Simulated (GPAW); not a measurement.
**A GW chain in GPAW: GaP (R-3m)**

Wanted: ground state, empty states, screening and self-energy for GaP (R-3m).

Program: GPAW 26.7.0. Level of theory: LDA and many-body steps on it, plane waves. Results are calculated unless marked as measured.

## (1) Set-up

Symmetry: R-3m, No. 166, trigonal system. Conventional cell: a = 3.886 Å, b = 3.886 Å, c = 19.292 Å, α = 90.00°, β = 90.00°, γ = 120.00°. Ga has 3 P at 2.40 Å and 1 Ga at 2.49 Å nearest. Nearest to P lie 1 P at 2.21 Å and 3 Ga at 2.40 Å. Farther neighbours are not listed.

The cell and positions are those that the Materials Project relaxed with its own functionals (PBE, PBE+U or r2SCAN), kept fixed. This is not the form that GaP usually takes at ambient conditions.

## (2) Ground state

This step: GPAW 26.7.0; DFT, LDA, plane waves, PAW.

The ground-state density comes first.

The input, run.py:

```python
import json
import numpy as np
from gpaw.mpi import world
from ase import Atoms
from gpaw import GPAW, PW, FermiDirac

atoms = Atoms(['Ga', 'Ga', 'P', 'P'],
    cell=[[1.9430151755, 1.1218003346, 6.4308101003],
      [-1.9430151755, 1.1218003346, 6.4308101003],
      [0.0000000000, -2.2436006692, 6.4308101003]],
    scaled_positions=[[0.4353720000, 0.4353720000, 0.4353720000],
      [0.5646280000, 0.5646280000, 0.5646280000],
      [0.0573890000, 0.0573890000, 0.0573890000],
      [0.9426110000, 0.9426110000, 0.9426110000]],
    pbc=(True, True, True))
calc = GPAW(mode=PW(450),
    xc='LDA',
    kpts={'size': (8, 8, 8), 'gamma': True},
    occupations=FermiDirac(0.001),
    nbands=-8,
    convergence={'density': 1e-6, 'bands': -3},
    maxiter=100,
    txt='gs.txt')
atoms.calc = calc
res = {'energy': atoms.get_potential_energy()}
kpts = calc.get_ibz_k_points()
res['kpts'] = kpts
res['eigenvalues'] = [calc.get_eigenvalues(kpt=k) for k in range(len(kpts))]
res['n_electrons'] = calc.get_number_of_electrons()
calc.write('gs.gpw')

if world.rank == 0:
    with open('result.json', 'w') as f:
        json.dump(res, f, default=lambda x: x.tolist())
```

Started as:

```bash
mpirun -n 4 gpaw python run.py
```

Numbers of over 12 decimals in the logs are rounded to 6 here.

Log:

```text
__  _  _
 | _ |_)|_||  |
 |__||  | ||/\| - 26.7.0

Input parameters:
  mode=PW(ecut=450.000000),
  convergence={'density': 1e-06, 'bands': -3},
  kpts=MonkhorstPack(size=(8, 8, 8), gamma=True),
  maxiter=100,
  nbands=-8,
  occupations=Occupations(name='fermi-dirac', width=0.001, fixmagmom=False),
  xc=XC(name='LDA')
  [... matrices ...]
Diagonalizing LCAO Hamiltonian
Converting LCAO to pw mode

       P

       Ga

       Ga

       P

Atoms  # Å, Bohr magnetons
|   | symbol |         x |         y |         z |    initial magnetic moments |
| 0 |     Ga |  0.000000 |  0.000000 |  8.399384 | ( 0.0000,  0.0000,  0.0000) |
| 1 |     Ga | -0.000000 |  0.000000 | 10.893046 | ( 0.0000,  0.0000,  0.0000) |
| 2 |      P |  0.000000 | -0.000000 |  1.107173 | ( 0.0000,  0.0000,  0.0000) |
| 3 |      P |  0.000000 |  0.000000 | 18.185257 | ( 0.0000,  0.0000,  0.0000) |

Unit cell  # Å
| periodic |         x |         y |        z |  lengths |    angles |
|      yes |  1.943015 |  1.121800 | 6.430810 | 6.810952 | 33.150942 |
|      yes | -1.943015 |  1.121800 | 6.430810 | 6.810952 | 33.150942 |
|      yes |  0.000000 | -2.243601 | 6.430810 | 6.810952 | 33.150942 |

Number of symmetries: 12
Symmetry operations  # r_c * U_cc + t_c -> r_c
|    | kind |            matrix            |
|  0 |  E   |  1, 0, 0,  0, 1, 0,  0, 0, 1 |
|  1 |  σ   |  1, 0, 0,  0, 0, 1,  0, 1, 0 |
|  2 |  σ   |  0, 1, 0,  1, 0, 0,  0, 0, 1 |
|  3 |  C3  |  0, 1, 0,  0, 0, 1,  1, 0, 0 |
|  4 |  C3  |  0, 0, 1,  1, 0, 0,  0, 1, 0 |
|  5 |  σ   |  0, 0, 1,  0, 1, 0,  1, 0, 0 |
|  6 |  C2  |  0, 0,-1,  0,-1, 0, -1, 0, 0 |
|  7 |  S6  |  0, 0,-1, -1, 0, 0,  0,-1, 0 |
|  8 |  S6  |  0,-1, 0,  0, 0,-1, -1, 0, 0 |
|  9 |  C2  |  0,-1, 0, -1, 0, 0,  0, 0,-1 |
| 10 |  C2  | -1, 0, 0,  0, 0,-1,  0,-1, 0 |
| 11 |  i   | -1, 0, 0,  0,-1, 0,  0, 0,-1 |

BZ-sampling:
  Number of BZ points: 512
  Number of IBZ points: 65

  Monkhorst-Pack size: [8, 8, 8]
  Monkhorst-Pack shift: [0.0625, 0.0625, 0.0625]

K-points  # in reciprocal-cell coordinates
|     |                                coordinates |     weight |
|   0 | (  0.00000000,   0.00000000,   0.00000000) | 0.00195312 |
|   1 | (  0.12500000,   0.00000000,  -0.12500000) | 0.01171875 |
|   2 | (  0.12500000,   0.00000000,   0.00000000) | 0.01171875 |
|   3 | (  0.12500000,   0.12500000,  -0.12500000) | 0.01171875 |
|   4 | (  0.12500000,   0.12500000,   0.00000000) | 0.01171875 |
|   5 | (  0.12500000,   0.12500000,   0.12500000) | 0.00390625 |
|   6 | (  0.25000000,  -0.12500000,  -0.12500000) | 0.01171875 |
|   7 | (  0.25000000,   0.00000000,  -0.25000000) | 0.01171875 |
|   8 | (  0.25000000,   0.00000000,  -0.12500000) | 0.02343750 |
|   9 | (  0.25000000,   0.00000000,   0.00000000) | 0.01171875 |
| ... |                                            |            |
|  64 | (  0.50000000,   0.50000000,   0.50000000) | 0.00195312 |

Plane wave coefficients: 1846
Cutoff: 450.000000 eV

Spin-components: 1 (collinear spins)
Bands:           16
Projectors:      20
Spin-degeneracy: 2
Datatype:        complex128

  Storage: CPU
  Wave functions: 30_434_560 bytes (7_608_640 per core)
  Projectors: 43_749_680 bytes (10_937_420 per core)
  [... matrices ...]
Parallelization:
  kpt:    4
  domain: 1
  band:   1

Density:
  Valence electrons: 16.0
  Components: 1
  Grid points: [35 35 35]
  Charge: 0.0  # |e|

Potential:
  Grid points: [35 35 35]

species:
  Ga:
    name:    Gallium
    Z:       31.0
    valence: 3
    core:    28
    charge:  0.0  # [|e|]
    compensation charges:
      type: gauss
      rc: 0.37  # [Å]
      lmax: 2
    cutoffs:
      filter: 2.06  # [Å]
      core: 4.17  # [Å]
    projectors
    | kind |    occ | energy [eV] | rcut [Å] |
    |   4s |  2.000 |      -9.167 |    1.164 |
    |   4p |  1.000 |      -2.734 |    1.164 |
    |    s |        |      18.045 |    1.164 |
    |    p |        |      24.478 |    1.164 |
    |    d |        |       0.000 |    1.164 |

    Using partial waves for Ga as LCAO basis

  P:
    name:    Phosphorus
    Z:       15.0
    valence: 5
    core:    10
    charge:  0.0  # [|e|]
    compensation charges:
      type: gauss
      rc: 0.30  # [Å]
      lmax: 2
    cutoffs:
      filter: 1.69  # [Å]
      core: 1.81  # [Å]
    projectors
    | kind |    occ | energy [eV] | rcut [Å] |
    |   3s |  2.000 |     -14.015 |    0.953 |
    |   3p |  3.000 |      -5.596 |    0.953 |
    |    s |        |      13.197 |    0.953 |
    |    p |        |      21.615 |    0.953 |
    |    d |        |       0.000 |    0.953 |

    Using partial waves for P as LCAO basis

Reference energy: -124161.323821  # eV

eigensolver:
  PPCG
  Converge bands: -3
  niter=2

density mixing:
  MSR1-Mixer
  Pratt-step length: 0.05
  Maximum mixing coefficient: 0.75
  Old densities: 10
  SVD Regularization: 0.005
  Good broyden scale: 1.0
  Trust region scale: 1.0
  Backstep threshold: 4.0
  History deletion threshold: 6.0
  Fourier metric: weight=20.0, sigma=0.015

occupation numbers:
  Fermi-Dirac:
    width: 0.0010  # eV

poisson solver:
  ecut: 3600.000000  # eV

xc functional:
  name: None

Initialization done in: 1.355 s

convergence criteria:
- Maximum integral of absolute [dens]ity change: 1e-06 electrons / valence electron
- Maximum [total energy] change in last 3 cyles: 0.0005 eV / valence electron
- Maximum integral of absolute [eigenst]ate change: 4e-08 eV^2 / valence electron
maximum number of iterations: 100

SCF iterations
|iter     |     time |      energy | eigst |  dens |
|iter:   1|  |  -20.451270 | +0.70 |       |
|iter:   2|  |  -20.425681 | -1.05 | -0.88 |
|iter:   3|  |  -20.208652 | -1.75 | -0.91 |
|iter:   4|  |  -20.200748 | -2.65 | -1.50 |
|iter:   5|  |  -20.198881 | -3.09 | -2.08 |
|iter:   6|  |  -20.198713c| -4.23 | -2.42 |
|iter:   7|  |  -20.198747c| -5.75 | -2.83 |
|iter:   8|  |  -20.198747c| -7.34 | -3.99 |
|iter:   9|  |  -20.198747c| -7.77c| -4.55 |
|iter:  10|  |  -20.198747c| -8.59c| -5.27 |
|iter:  11|  |  -20.198747c| -9.10c| -6.14c|

Converged in 11 steps
SCF loop duration: 17.724 s (1.611 s/step)
Energy contributions relative to reference atoms: (reference = -124161.323821)
  [... matrices ...]
Energy contributions:
  Kinetic:          37.639461
  Coulomb:         -33.325949
  Zero:              0.012904
  External:          0.000000
  Xc:              -24.525164
  Entropy:          -0.000000
  Spinorbit:         0.000000
  ----------------------------
  Free energy:     -20.198747
  Extrapolated:    -20.198747

dipole moment: (0.000000, 0.000000, -0.000272)  # |e|*Ang

Fermi level: 5.066
Eigenvalues  # (at kpt = [0.000, 0.000, 0.000])
| band index |      eig [eV] | occ [0-2] |
|          0 |        -8.461 |     2.000 |
|          1 |        -5.818 |     2.000 |
|          2 |        -2.518 |     2.000 |
|          3 |         2.868 |     2.000 |
|          4 |         2.868 |     2.000 |
|          5 |         4.403 |     2.000 |
|          6 |         4.662 |     2.000 |
|          7 |         4.662 |     2.000 |
|          8 |         5.655 |     0.000 |
|          9 |         6.035 |     0.000 |
|         10 |         7.371 |     0.000 |
|         11 |         8.289 |     0.000 |
|         12 |         8.289 |     0.000 |
|         13 |         9.004 |     0.000 |
|         14 |         9.004 |     0.000 |
|         15 |        12.517 |     0.000 |

Gap: 0.724 eV
Transition (v -> c):
  (s=0, k=0, n=7, [0.00, 0.00, 0.00]) -> (s=0, k=60, n=8, [0.50, 0.50, 0.00])
Direct/indirect transitions are different
Direct gap: 0.992 eV
Transition at: (s=0, k=5, n=7, [0.12, 0.12, 0.12])
# Writing to gs.gpw (mode='')
  [... matrices ...]
```

The job ended after 21 s (4 MPI ranks of Arm Neoverse V2, shared host; peak memory 0.84 GiB).

Numbers from this step:

```
total energy               : -20.20 eV
gap                        : 0.7240 eV
k of the valence top       : 0, 0, 0
k of the conduction bottom : 0.5, 0.5, 0
least direct gap           : 0.9919 eV
```

The gap is indirect, with the least direct gap 0.27 eV higher.

## (3) Empty states on the mesh, 4×4×4 mesh, 110 bands

The sums over transitions need many empty states on a uniform mesh; this step solves for them.

The input, run.py:

```python
import json
import numpy as np
from gpaw.mpi import world
from gpaw import GPAW

calc = GPAW('gs.gpw').fixed_density(kpts={'size': (4, 4, 4), 'gamma': True},
    nbands=128,
    convergence={'bands': 110},
    txt='nscf.txt')
calc.write('full.gpw', mode='all')
res = {}
kpts = calc.get_ibz_k_points()
res['kpts'] = kpts
res['eigenvalues'] = [calc.get_eigenvalues(kpt=k) for k in range(len(kpts))]
res['n_electrons'] = calc.get_number_of_electrons()

if world.rank == 0:
    with open('result.json', 'w') as f:
        json.dump(res, f, default=lambda x: x.tolist())
```

Started as:

```bash
mpirun -n 4 gpaw python run.py
```

Log:

```text
Diagonalizing LCAO Hamiltonian
Converting LCAO to pw mode
convergence criteria:
- Maximum integral of absolute [eigenst]ate change: 4e-08 eV^2 / valence electron
maximum number of iterations: 100

SCF iterations
|iter     |     time |      energy | eigst |  dens |
|iter:   1|  |             | +4.27 |       |
|iter:   2|  |             | +3.07 |       |
|iter:   3|  |             | +1.95 |       |
[...]
|iter:  12|  |             | -6.67 |       |
|iter:  13|  |             | -7.16 |       |
|iter:  14|  |             | -7.60c|       |
SCF steps: 14
  __  _  _
 | _ |_)|_||  |
 |__||  | ||/\| - 26.7.0

Input parameters:
  mode=PW(ecut=450.000000),
  convergence={'bands': 110},
  gpts=array([35, 35, 35]),
  kpts=MonkhorstPack(size=(4, 4, 4), gamma=True),
  maxiter=100,
  nbands=128,
  occupations=Occupations(name='fermi-dirac', width=0.001, fixmagmom=False),
  parallel={},
  xc=XC(name='LDA')
# Writing to full.gpw (mode='all')
  [... matrices ...]

timing:  # [seconds]
  Total: 0.047  # ━━━━━━━━━━━━━━━━━━━━━━━━━━━━━━━━━━━━━━━━━━━━━━━━━━━━━━━━━━━
```

Wall time 49 s (4 MPI ranks); peak memory 0.91 GiB; 3.3 min of CPU time.

Numbers from this step:

| Item | Value |
| --- | --- |
| gap | 0.7240 eV |
| k of the valence top | 0, 0, 0 |
| k of the conduction bottom | 0.5, 0.5, 0 |
| least direct gap | 0.9930 eV |
| k points computed | 13 |
| lowest point of the top converged band, above the valence top | 54.5876 eV |

On this mesh the gap is 0.724 eV.

## (4) Screening and self-energy, 4×4×4 mesh, 100 bands, screening to 65 eV

Now the one-shot GW correction: screening in the RPA, then the self-energy of the levels asked for.

This step: G0W0 on LDA, plane waves, PAW.

The input, run.py:

```python
import json
import numpy as np
from gpaw.mpi import world
from gpaw.response.g0w0 import G0W0

gw = G0W0('full.gpw',
    filename='gw',
    kpts=[0, 10],
    bands=(6, 10),
    ecut=65,
    nbands=100,
    integrate_gamma='WS',
    ppa=True)
gw.calculate()
res = {mode: {k: v for k, v in r.items() if k != 'sigma_eskwn'}
       for mode, r in gw.all_results.items()}

if world.rank == 0:
    with open('result.json', 'w') as f:
        json.dump(res, f, default=lambda x: x.tolist())
```

Started as:

```bash
mpirun -n 4 gpaw python run.py
```

Log:

```text
Using integrator: PointIntegrator
FrequencyGridDescriptor(from 0.000+0.000j to 0.000+27.211j eV, 2 points)
Nonperiodic BCs:  [False False False]
Using integrator: PointIntegrator
FrequencyGridDescriptor(from 0.000+0.000j to 0.000+27.211j eV, 2 points)
Nonperiodic BCs:  [False False False]
  ___  _ _ _
 |   || | | |
 | | || | | |
 |__ ||_____|
 |___|

BZ k-points: Symmetries present (total): 12

  [... matrices ...]
64 k-points: 4 x 4 x 4 Monkhorst-Pack grid + [1/8,1/8,1/8]
13 k-points in the irreducible part of the Brillouin zone
       k-points in crystal coordinates                weights
   0:     0.00000000    0.00000000    0.00000000          1/64
   1:     0.25000000    0.00000000   -0.25000000          6/64
   2:     0.25000000    0.00000000    0.00000000          6/64
   3:     0.25000000    0.25000000   -0.25000000          6/64
   4:     0.25000000    0.25000000    0.00000000          6/64
   5:     0.25000000    0.25000000    0.25000000          2/64
   6:     0.50000000    0.00000000    0.00000000          3/64
   7:     0.50000000    0.25000000   -0.25000000          6/64
   8:     0.50000000    0.25000000    0.00000000         12/64
   9:     0.50000000    0.25000000    0.25000000          6/64
          ...
  12:     0.50000000    0.50000000    0.50000000          1/64

Distributing spins, k-points and bands (1 x 2 x 4) over 4 processes
Number of blocks: 1

Quasi particle states:
k-points (IBZ indices): [0, 10]
Band range: (6, 10)
  [... matrices ...]
Computational parameters:
Plane wave cut-off: 65 eV
Number of bands: 100
Coulomb cutoff: None
Broadening: 0.1 eV

fxc modes: GW
Kernel: RPA
Using Godby-Needs plasmon-pole approximation:
  Fitting energy: i*E0, E0 = 1.000 Hartree
Summing all q:

Calculating screened Coulomb potential
No Coulomb truncation
FrequencyGridDescriptor(from 0.000+0.000j to 0.000+27.211j eV, 2 points)
Removing empty qpoint cache files...

Calculating chi0 body with:
    Ground state adapter containing:
    Number of spins: 1
    Number of kpoints: 64
    Number of irreducible kpoints: 13
    Number of completely occupied states: 8
    Number of partially occupied states: 8
    Occupied states memory: 5.233765 M / cpu

    Linear response parametrization:
    q_c: [0.0, 0.0, 0.0]
    Number of frequency points: 2
    Planewave cutoff: 65.0
    Number of bands: 100
    Number of planewaves: 111
    Broadening (eta): 1e-06
    comm.size: 4
    kncomm.size: 4
    blockcomm.size: 1

    Memory estimate of potentially large arrays:
        chi0_wGG: 0.376007 M / cpu
Integrating chi0 body.

Symmetries of q_c:
    Direct symmetries (Uq -> q): 12
    Indirect symmetries (TUq -> q): 0
In total 12 allowed symmetries.

  [... matrices ...]
13 groups of equivalent kpoints. 79.6875% reduction.

Integral kind: response function
Integrating chi0 head and wings.

Symmetries of q_c:
    Direct symmetries (Uq -> q): 12
    Indirect symmetries (TUq -> q): 0
In total 12 allowed symmetries.

  [... matrices ...]
13 groups of equivalent kpoints. 79.6875% reduction.

Integral kind: response function wings

Calculating chi0 body with:
    Ground state adapter containing:
    Number of spins: 1
    Number of kpoints: 64
    Number of irreducible kpoints: 13
    Number of completely occupied states: 8
    Number of partially occupied states: 8
    Occupied states memory: 5.233765 M / cpu

[... the further q-points ...]

Results:
f:      Occupation numbers
eps:     KS-eigenvalues [eV]
vxc:     KS vxc [eV]
exx:     Exact exchange [eV]
sigma:   Self-energies [eV]
dsigma:  Self-energy derivatives
Z:       Renormalization factors
qp:      QP-energies [eV]

k-point 0 (0): (0.000, 0.000, 0.000)                GW
band       f     eps     vxc     exx   sigma  dsigma       Z      qp
                                                                   GW
   6   1.000   4.662 -14.865 -16.248   1.403  -0.288   0.776   4.678
   7   1.000   4.662 -14.865 -16.248   1.403  -0.288   0.776   4.678
   8   0.000   5.655 -12.632  -8.178  -3.527  -0.264   0.791   6.389
   9   0.000   6.035 -16.210 -11.463  -3.277  -0.278   0.782   7.185

k-point 1 (10): (0.500, 0.500, 0.000)                GW
band       f     eps     vxc     exx   sigma  dsigma       Z      qp
                                                                   GW
   6   1.000   3.456 -14.072 -15.894   1.786  -0.297   0.771   3.428
   7   1.000   4.167 -13.476 -14.540   1.134  -0.280   0.781   4.221
   8   0.000   5.386 -11.806  -7.844  -3.375  -0.266   0.790   5.850
   9   0.000   6.033 -10.825  -6.537  -3.677  -0.258   0.795   6.519
```

Run time: 89 s. Hardware: 4 MPI ranks; peak memory 1.5 GiB; 5.9 min of CPU time.

Numbers from this step:

```yaml
g0w0_gap_on_the_points_computed: 1.172 eV
least_direct_g0w0_gap_on_the_computed_points: 1.629 eV
z_at_the_valence_top: 0.7762
z_at_the_conduction_bottom: 0.7897
starting_gap_on_the_mesh: 0.7240 eV
k_of_the_valence_top: 0, 0, 0
k_of_the_conduction_bottom: 0.5, 0.5, 0
```

The gap on the mesh goes from 0.72 eV to 1.17 eV, a correction of +0.45 eV.

Limits: finite bands, cutoff and mesh; no spin-orbit coupling. v1 is the top filled band, c1 the lowest empty one. Levels before and after the correction, in eV, zero at the valence-band top of each column:

```
           conduction bottom  valence top
Kohn-Sham               0.72         0.00
     G0W0               1.17         0.00
```

```
                    level  energy (eV)
Kohn-Sham         Γ v2-v1        0.000
Kohn-Sham            Γ c1        0.993
Kohn-Sham            Γ c2        1.373
Kohn-Sham  (0.5 0.5 0) v2       -1.206
Kohn-Sham  (0.5 0.5 0) v1       -0.495
Kohn-Sham  (0.5 0.5 0) c1        0.724
Kohn-Sham  (0.5 0.5 0) c2        1.371
     G0W0         Γ v2-v1        0.000
     G0W0            Γ c1        1.711
     G0W0            Γ c2        2.508
     G0W0  (0.5 0.5 0) v2       -1.250
     G0W0  (0.5 0.5 0) v1       -0.457
     G0W0  (0.5 0.5 0) c1        1.172
     G0W0  (0.5 0.5 0) c2        1.841
```

## (5) Where the time went

Times are wall times on 4 MPI ranks of Arm Neoverse V2, shared host, good to a factor of about two.

```
                     step  time  share  memory (GiB)
             ground state  21 s   13 %          0.84
 empty states on the mesh  49 s   31 %          0.91
screening and self-energy  89 s   56 %           1.5
```

## (6) Results

| Item | Value |
| --- | --- |
| LDA gap | 0.72 eV, indirect |
| G0W0 gap on the mesh | 1.17 eV |
| GW settings | 4×4×4 mesh, 100 bands, screening to 65 eV, Godby-Needs plasmon pole |
| known limits | not at the basis limit; no spin-orbit coupling |

G0W0 moves the gap on the mesh from 0.72 eV to 1.17 eV (+0.45 eV), with Z of 0.78 and 0.79 at the edges. Only 2 of the mesh's irreducible points were corrected, so a valley elsewhere could overtake. The dearest step here is «screening and self-energy». Bands and cutoff are finite, so the gap is not at the basis limit. The miss can reach some tenths of an eV and take either sign; the mesh is an error of its own. These stock PAW sets were not made for GW; the filled d or f shell of Ga lies in the frozen core, which bears on start and correction. In the G0W0 run levels were corrected at 2 k points alone, so a gap called «on the mesh» is the least over those, and an edge elsewhere would be missed. The many-body steps are scalar-relativistic: spin-orbit coupling is not in them.

[Paths, hosts, dates, memory and timing lines, banners, echoed tables and standing remarks are left out of the program output.]

[Logs are printed without paths, hosts, clocks, repeated set-up lines and the standing remarks that a program may print on its own settings, such as how far it seeks lower states.]

[Runs of the session that timed out or met a known fault of the program may be left out.]

[Hosts, paths, dates, database ids (printed as entryN), source tags and the programs' standing remarks are cut or masked in the printed files.]
